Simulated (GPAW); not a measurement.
## Monolayer HfSeS: surface electronic structure

Wanted: the bands by layer, the work function or ionisation potential, and valence spectra of monolayer HfSeS. Spin–orbit coupling is left out of the bands unless a step names it.

Main program and level: GPAW 26.7.0; DFT, LDA, PAW datasets of GPAW, plane waves, scalar-relativistic.

**1. Starting point**

It takes space group P3m1 (No. 156, trigonal). The conventional cell has a = 3.702 Å, b = 3.702 Å, c = 6.283 Å, α = 90.00°, β = 90.00°, γ = 120.00°. Nearest to Hf lie 3 S at 2.54 Å and 3 Se at 2.67 Å. Nearest to Se lie 3 Hf at 2.67 Å. Nearest to S lie 3 Hf at 2.54 Å. Farther neighbours and most contacts between anions are not listed.

As a file:

```cif
data_structure
_symmetry_space_group_name_H-M 'P 1'
_symmetry_Int_Tables_number 1
_cell_length_a 3.7020
_cell_length_b 3.7020
_cell_length_c 6.2832
_cell_angle_alpha 90.000
_cell_angle_beta 90.000
_cell_angle_gamma 120.000
_cell_volume 74.57
loop_
_atom_site_label
_atom_site_type_symbol
_atom_site_fract_x
_atom_site_fract_y
_atom_site_fract_z
_atom_site_occupancy
Hf1 Hf 0.00000 0.00000 0.98812 1
Se2 Se 0.33333 0.66667 0.24248 1
S3 S 0.66667 0.33333 0.76939 1
```

**2. The crystal that the slab is cut from**

The crystal itself, as given and without relaxation, is the reference for what the surface changes.

File run.py:

```python
import json
import numpy as np
from ase import Atoms
from ase.parallel import paropen
from gpaw import GPAW, PW, FermiDirac, Mixer, MixerDif, setup_paths

atoms = Atoms(['Hf', 'Se', 'S'],
              cell=[[3.702041, 0.0, 0.0], [-1.85102, 3.206061, 0.0], [0.0, 0.0, 6.283161]],
              scaled_positions=[[0.0, 0.0, 0.988121], [0.333333, 0.666667, 0.242484], [0.666667, 0.333333, 0.769395]],
              pbc=(True, True, True))
params = dict(mode=PW(420),
              xc='LDA',
              kpts={'size': (12, 12, 6), 'gamma': True},
              occupations=FermiDirac(0.02),
              nbands=-12,
              maxiter=200,
              txt='gs.txt')
atoms.calc = calc = GPAW(**params)
atoms.get_potential_energy()
ef = calc.get_fermi_level()
nk, ns = len(calc.get_ibz_k_points()), calc.get_number_of_spins()
out = dict(free=atoms.get_potential_energy(force_consistent=True), ef=ef, nel=calc.get_number_of_electrons(), cell=atoms.cell[:], frac=atoms.get_scaled_positions(wrap=False),
           eig=[[calc.get_eigenvalues(k, s) for k in range(nk)] for s in range(ns)], forces=atoms.get_forces(apply_constraint=False))
out['site_potential'] = calc.get_atomic_electrostatic_potentials()
dense = calc.fixed_density(kpts={'size': (12, 12, 6), 'gamma': True}, txt='dos.txt')
out['eig_dense'] = [[dense.get_eigenvalues(k, s) for k in range(len(dense.get_ibz_k_points()))] for s in range(ns)]
dos = dense.dos(shift_fermi_level=False)
e = ef + np.arange(-30, 12, 0.05)
out['e'], out['dos'] = e - ef, dos.raw_dos(e, width=0.1)
with paropen('out.json', 'w') as f:
    json.dump(out, f, default=lambda a: a.tolist())
```

Started as:

```
$ OMP_NUM_THREADS=1 mpirun -n 4 gpaw python run.py > run.log
```

Numbers of over 12 decimals in the logs are rounded to 6 here.

Output:

```text
__  _  _
 | _ |_)|_||  |
 |__||  | ||/\| - 26.7.0

units:  Angstrom and eV
cores:  4
OpenMP: True

Versions:

Paths:

Git-hashes:

OMP_NUM_THREADS: 1

Environment variables:
  GPAW_CPUPY:          False
  GPAW_DEBUG:          False
  GPAW_MPI_BACKEND:    cgpaw
  GPAW_MPI_OPTIONS:    None
  GPAW_NO_C_EXTENSION: False
  GPAW_NO_GPU_MPI:     False
  GPAW_TRACE:          False
  GPAW_USE_GPUS:       False

Input parameters:
  mode=PW(ecut=420.0),
  kpts=MonkhorstPack(size=(12, 12, 6), gamma=True),
  maxiter=200,
  nbands=-12,
  occupations=Occupations(name='fermi-dirac', width=0.02, fixmagmom=False),
  xc=XC(name='LDA')

Diagonalizing LCAO Hamiltonian
Converting LCAO to pw mode

       Hf
            S

        Se

Atoms  # Å, Bohr magnetons
|   | symbol |         x |        y |        z |    initial magnetic moments |
|---|--------|-----------|----------|----------|-----------------------------|
| 0 |     Hf |  0.000000 | 0.000000 | 6.208523 | ( 0.0000,  0.0000,  0.0000) |
| 1 |     Se | -0.000002 | 2.137375 | 1.523566 | ( 0.0000,  0.0000,  0.0000) |
| 2 |      S |  1.851023 | 1.068686 | 4.834233 | ( 0.0000,  0.0000,  0.0000) |

Unit cell  # Å
| periodic |         x |        y |        z |  lengths |     angles |
|----------|-----------|----------|----------|----------|------------|
|      yes |  3.702041 | 0.000000 | 0.000000 | 3.702041 |  90.000000 |
|      yes | -1.851020 | 3.206061 | 0.000000 | 3.702040 |  90.000000 |
|      yes |  0.000000 | 0.000000 | 6.283161 | 6.283161 | 119.999998 |

Number of symmetries: 1
Symmetry operations  # r_c * U_cc + t_c -> r_c
|   | kind |            matrix            |
|---|------|------------------------------|
| 0 |  E   |  1, 0, 0,  0, 1, 0,  0, 0, 1 |

BZ-sampling:
  Number of BZ points: 864
  Number of IBZ points: 436

  Monkhorst-Pack size: [12, 12, 6]
  Monkhorst-Pack shift: [0.041667, 0.041667, 0.083333]

K-points  # in reciprocal-cell coordinates
|     |                                coordinates |     weight |
|-----|--------------------------------------------|------------|
|   0 | ( -0.00000000,  -0.00000000,   0.00000000) | 0.00115741 |
|   1 | ( -0.00000000,  -0.00000000,   0.16666667) | 0.00231481 |
|   2 | ( -0.00000000,  -0.00000000,   0.33333333) | 0.00231481 |
|   3 | ( -0.00000000,  -0.00000000,   0.50000000) | 0.00115741 |
|   4 | ( -0.00000000,   0.08333333,  -0.33333333) | 0.00231481 |
|   5 | ( -0.00000000,   0.08333333,  -0.16666667) | 0.00231481 |
|   6 | ( -0.00000000,   0.08333333,   0.00000000) | 0.00231481 |
|   7 | ( -0.00000000,   0.08333333,   0.16666667) | 0.00231481 |
|   8 | ( -0.00000000,   0.08333333,   0.33333333) | 0.00231481 |
|   9 | ( -0.00000000,   0.08333333,   0.50000000) | 0.00231481 |
| ... |                                            |            |
| 435 | (  0.50000000,   0.50000000,   0.50000000) | 0.00115741 |

Plane wave coefficients: 1472
Cutoff: 420.0 eV

Spin-components: 1 (collinear spins)
Bands:           24
Projectors:      16
Spin-degeneracy: 2
Datatype:        complex128

  Storage: CPU
  Wave functions: 244_606_464 bytes (61_151_616 per core)
  Projectors: 285_374_208 bytes (71_343_552 per core)

Parallelization:
  kpt:    4
  domain: 1
  band:   1

Density:
  Valence electrons: 24.0
  Components: 1
  Grid points: [18 18 30]
  Charge: 0.0  # |e|

Potential:
  Grid points: [18 18 30]

species:
  Hf:
    name:    Hafnium
    Z:       72.0
    valence: 12
    core:    60
    charge:  0.0  # [|e|]
    file:    Hf.LDA.gz
    compensation charges:
      type: gauss
      rc: 0.41  # [Å]
      lmax: 2
    cutoffs:
      filter: 2.36  # [Å]
      core: 4.02  # [Å]
    projectors
    | kind |    occ | energy [eV] | rcut [Å] |
    |------|--------|-------------|----------|
    |   5s |  2.000 |     -66.988 |    1.397 |
    |   6s |  2.000 |      -5.250 |    1.397 |
    |   5p |  6.000 |     -35.740 |    1.307 |
    |   6p |  0.000 |      -1.470 |    1.307 |
    |   5d |  2.000 |      -2.880 |    1.334 |
    |    d |        |      24.331 |    1.334 |

    Using partial waves for Hf as LCAO basis

  Se:
    name:    Selenium
    Z:       34.0
    valence: 6
    core:    28
    charge:  0.0  # [|e|]
    file:    Se.LDA.gz
    compensation charges:
      type: gauss
      rc: 0.27  # [Å]
      lmax: 2
    cutoffs:
      filter: 1.77  # [Å]
      core: 2.67  # [Å]
    projectors
    | kind |    occ | energy [eV] | rcut [Å] |
    |------|--------|-------------|----------|
    |   4s |  2.000 |     -17.472 |    0.847 |
    |   4p |  4.000 |      -6.656 |    1.005 |
    |    s |        |       9.739 |    0.847 |
    |    p |        |      20.555 |    1.005 |
    |    d |        |       0.000 |    0.847 |

    Using partial waves for Se as LCAO basis

  S:
    name:    Sulfur
    Z:       16.0
    valence: 6
    core:    10
    charge:  0.0  # [|e|]
    file:    S.LDA.gz
    compensation charges:
      type: gauss
      rc: 0.24  # [Å]
      lmax: 2
    cutoffs:
      filter: 1.77  # [Å]
      core: 1.66  # [Å]
    projectors
    | kind |    occ | energy [eV] | rcut [Å] |
    |------|--------|-------------|----------|
    |   3s |  2.000 |     -17.278 |    0.974 |
    |   3p |  4.000 |      -7.106 |    0.979 |
    |    s |        |       9.933 |    0.974 |
    |    p |        |      20.105 |    0.979 |
    |    d |        |       0.000 |    0.900 |

    Using partial waves for S as LCAO basis

Reference energy: -486483.086072  # eV

eigensolver:
  PPCG
  Converge bands: occupied
  niter=2

density mixing:
  MSR1-Mixer
  Pratt-step length: 0.05
  Maximum mixing coefficient: 0.75
  Old densities: 10
  SVD Regularization: 0.005
  Good broyden scale: 1.0
  Trust region scale: 1.0
  Backstep threshold: 4.0
  History deletion threshold: 6.0
  Fourier metric: weight=20.0, sigma=0.015

occupation numbers:
  Fermi-Dirac:
    width: 0.0200  # eV

poisson solver:
  ecut: 3360.0  # eV

xc functional:
  name: None

Initialization done in: 2.486 s

convergence criteria:
- Maximum [total energy] change in last 3 cyles: 0.0005 eV / valence electron
- Maximum integral of absolute [dens]ity change: 0.0001 electrons / valence electron
- Maximum integral of absolute [eigenst]ate change: 4e-08 eV^2 / valence electron
maximum number of iterations: 200

SCF iterations
|iter     |     time |      energy | eigst |  dens |
|---------|----------|-------------|-------|-------|
|iter:   1|       0s |  -22.162667 | -0.17 |       |
|iter:   2|       7s |  -22.001700 | -2.07 | -1.05 |
|iter:   3|      14s |  -21.473340 | -1.53 | -1.10 |
|iter:   4|      21s |  -21.465351 | -2.81 | -1.62 |
|iter:   5|      28s |  -21.463353c| -3.50 | -1.92 |
|iter:   6|      35s |  -21.460494c| -3.94 | -2.14 |
|iter:   7|      42s |  -21.460481c| -5.27 | -3.20 |
|iter:   8|      49s |  -21.460471c| -6.30 | -3.47 |
|iter:   9|      56s |  -21.460471c| -7.26 | -3.97 |
|iter:  10|      59s |  -21.460471c| -7.75c| -4.71c|

Converged in 10 steps
SCF loop duration: 67.058 s (6.706 s/step)
Energy contributions relative to reference atoms: (reference = -486483.086072)

Energy contributions:
  Kinetic:          18.081974
  Coulomb:         -20.557724
  Zero:             -0.444805
  External:          0.000000
  Xc:              -18.539917
  Entropy:          -0.000000
  Spinorbit:         0.000000
  ----------------------------
  Free energy:     -21.460471
  Extrapolated:    -21.460471

dipole moment: (-7.228112, -11.402202, 21.106927)  # |e|*Ang

Fermi level: 5.237
Eigenvalues  # (at kpt = [-0.000, -0.000, 0.000])
| band index |      eig [eV] | occ [0-2] |
|------------|---------------|-----------|
|          0 |       -57.341 |     2.000 |
|        ... |               |           |
|          4 |        -8.427 |     2.000 |
|          5 |        -6.962 |     2.000 |
|          6 |         0.052 |     2.000 |
|          7 |         1.964 |     2.000 |
|          8 |         1.964 |     2.000 |
|          9 |         4.579 |     2.000 |
|         10 |         4.908 |     2.000 |
|         11 |         4.908 |     2.000 |
|         12 |         6.394 |     0.000 |
|         13 |         6.394 |     0.000 |
|         14 |         6.952 |     0.000 |
|         15 |         9.315 |     0.000 |
|         16 |         9.996 |     0.000 |
|         17 |         9.996 |     0.000 |
|         18 |        10.272 |     0.000 |
|         19 |        14.057 |     0.000 |
|        ... |               |           |
|         23 |        18.041 |     0.000 |

Gap: 0.660 eV
Transition (v -> c):
  (s=0, k=0, n=11, [-0.00, -0.00, 0.00]) -> (s=0, k=435, n=12, [0.50, 0.50, 0.50])
Direct/indirect transitions are different
Direct gap: 1.486 eV
Transition at: (s=0, k=0, n=11, [-0.00, -0.00, 0.00])

Forces  # eV/Ang
|        x |        y |        z |
|----------|----------|----------|
|  0.00000 | -0.00000 | -0.07046 |  # Hf   0
|  0.00001 | -0.00000 | -0.15170 |  # Se   1
| -0.00001 |  0.00001 |  0.22164 |  # S    2

Force computation time: 0.360  # s
```

Elapsed: 2 min, on 4 MPI ranks of Arm Neoverse V1, shared host; 7.9 min of CPU time.

Numbers from this step:

```
free energy       : -21.46 eV
Fermi energy      : 5.237 eV
gap on the k-mesh : 0.6602 eV
```

The DOS has structure finer than the step of the table below, so its rows give means over 0.5 eV, whole bins alone (the curve runs from -14.5 to 7.93 eV). Peaks (eV: height): -11.97: 7.69, -3.67: 4.60, -2.77: 6.75, -1.47: 3.78, -1.17: 3.56, 3.33: 6.41, 4.93: 4.00.

DOS against E, zero at the valence-band maximum; means over each step:

```
E (eV)  DOS (states/eV/cell)
 -14.0                     0
 -13.5                0.0669
 -13.0                 0.711
 -12.5                  1.31
 -12.0                  5.49
 -11.5                 0.427
 -11.0                     0
 -10.5                     0
 -10.0                     0
  -9.5                     0
  -9.0                     0
  -8.5                     0
  -8.0                     0
  -7.5                     0
  -7.0                     0
  -6.5                     0
  -6.0                     0
  -5.5               0.00746
  -5.0                 0.793
  -4.5                  1.89
  -4.0                  2.13
  -3.5                  3.22
  -3.0                  3.56
  -2.5                  3.86
  -2.0                  2.03
  -1.5                  2.98
  -1.0                  2.33
  -0.5                  1.04
   0.0                 0.157
   0.5                 0.119
   1.0                  1.20
   1.5                  1.97
   2.0                  1.45
   2.5                  1.68
   3.0                  2.84
   3.5                  2.74
   4.0                0.0933
   4.5                  1.88
   5.0                  3.13
   5.5                  2.27
   6.0                  1.67
   6.5                  2.12
   7.0                  2.70
   7.5                  1.59
```

(Part 1 of 5 ends here.)

[Logs are printed without paths, hosts, clocks, repeated set-up lines and the standing remarks that a program may print on its own settings, such as how far it seeks lower states.]

[Hosts, paths, dates, database ids (printed as entryN), source tags and the programs' standing remarks are cut or masked in the printed files.]

[Maps of the electrostatic potential energy from the unnamed code leave out the sawtooth potential of an applied field or a dipole correction, so their vacuum need not be flat; work functions include it.]
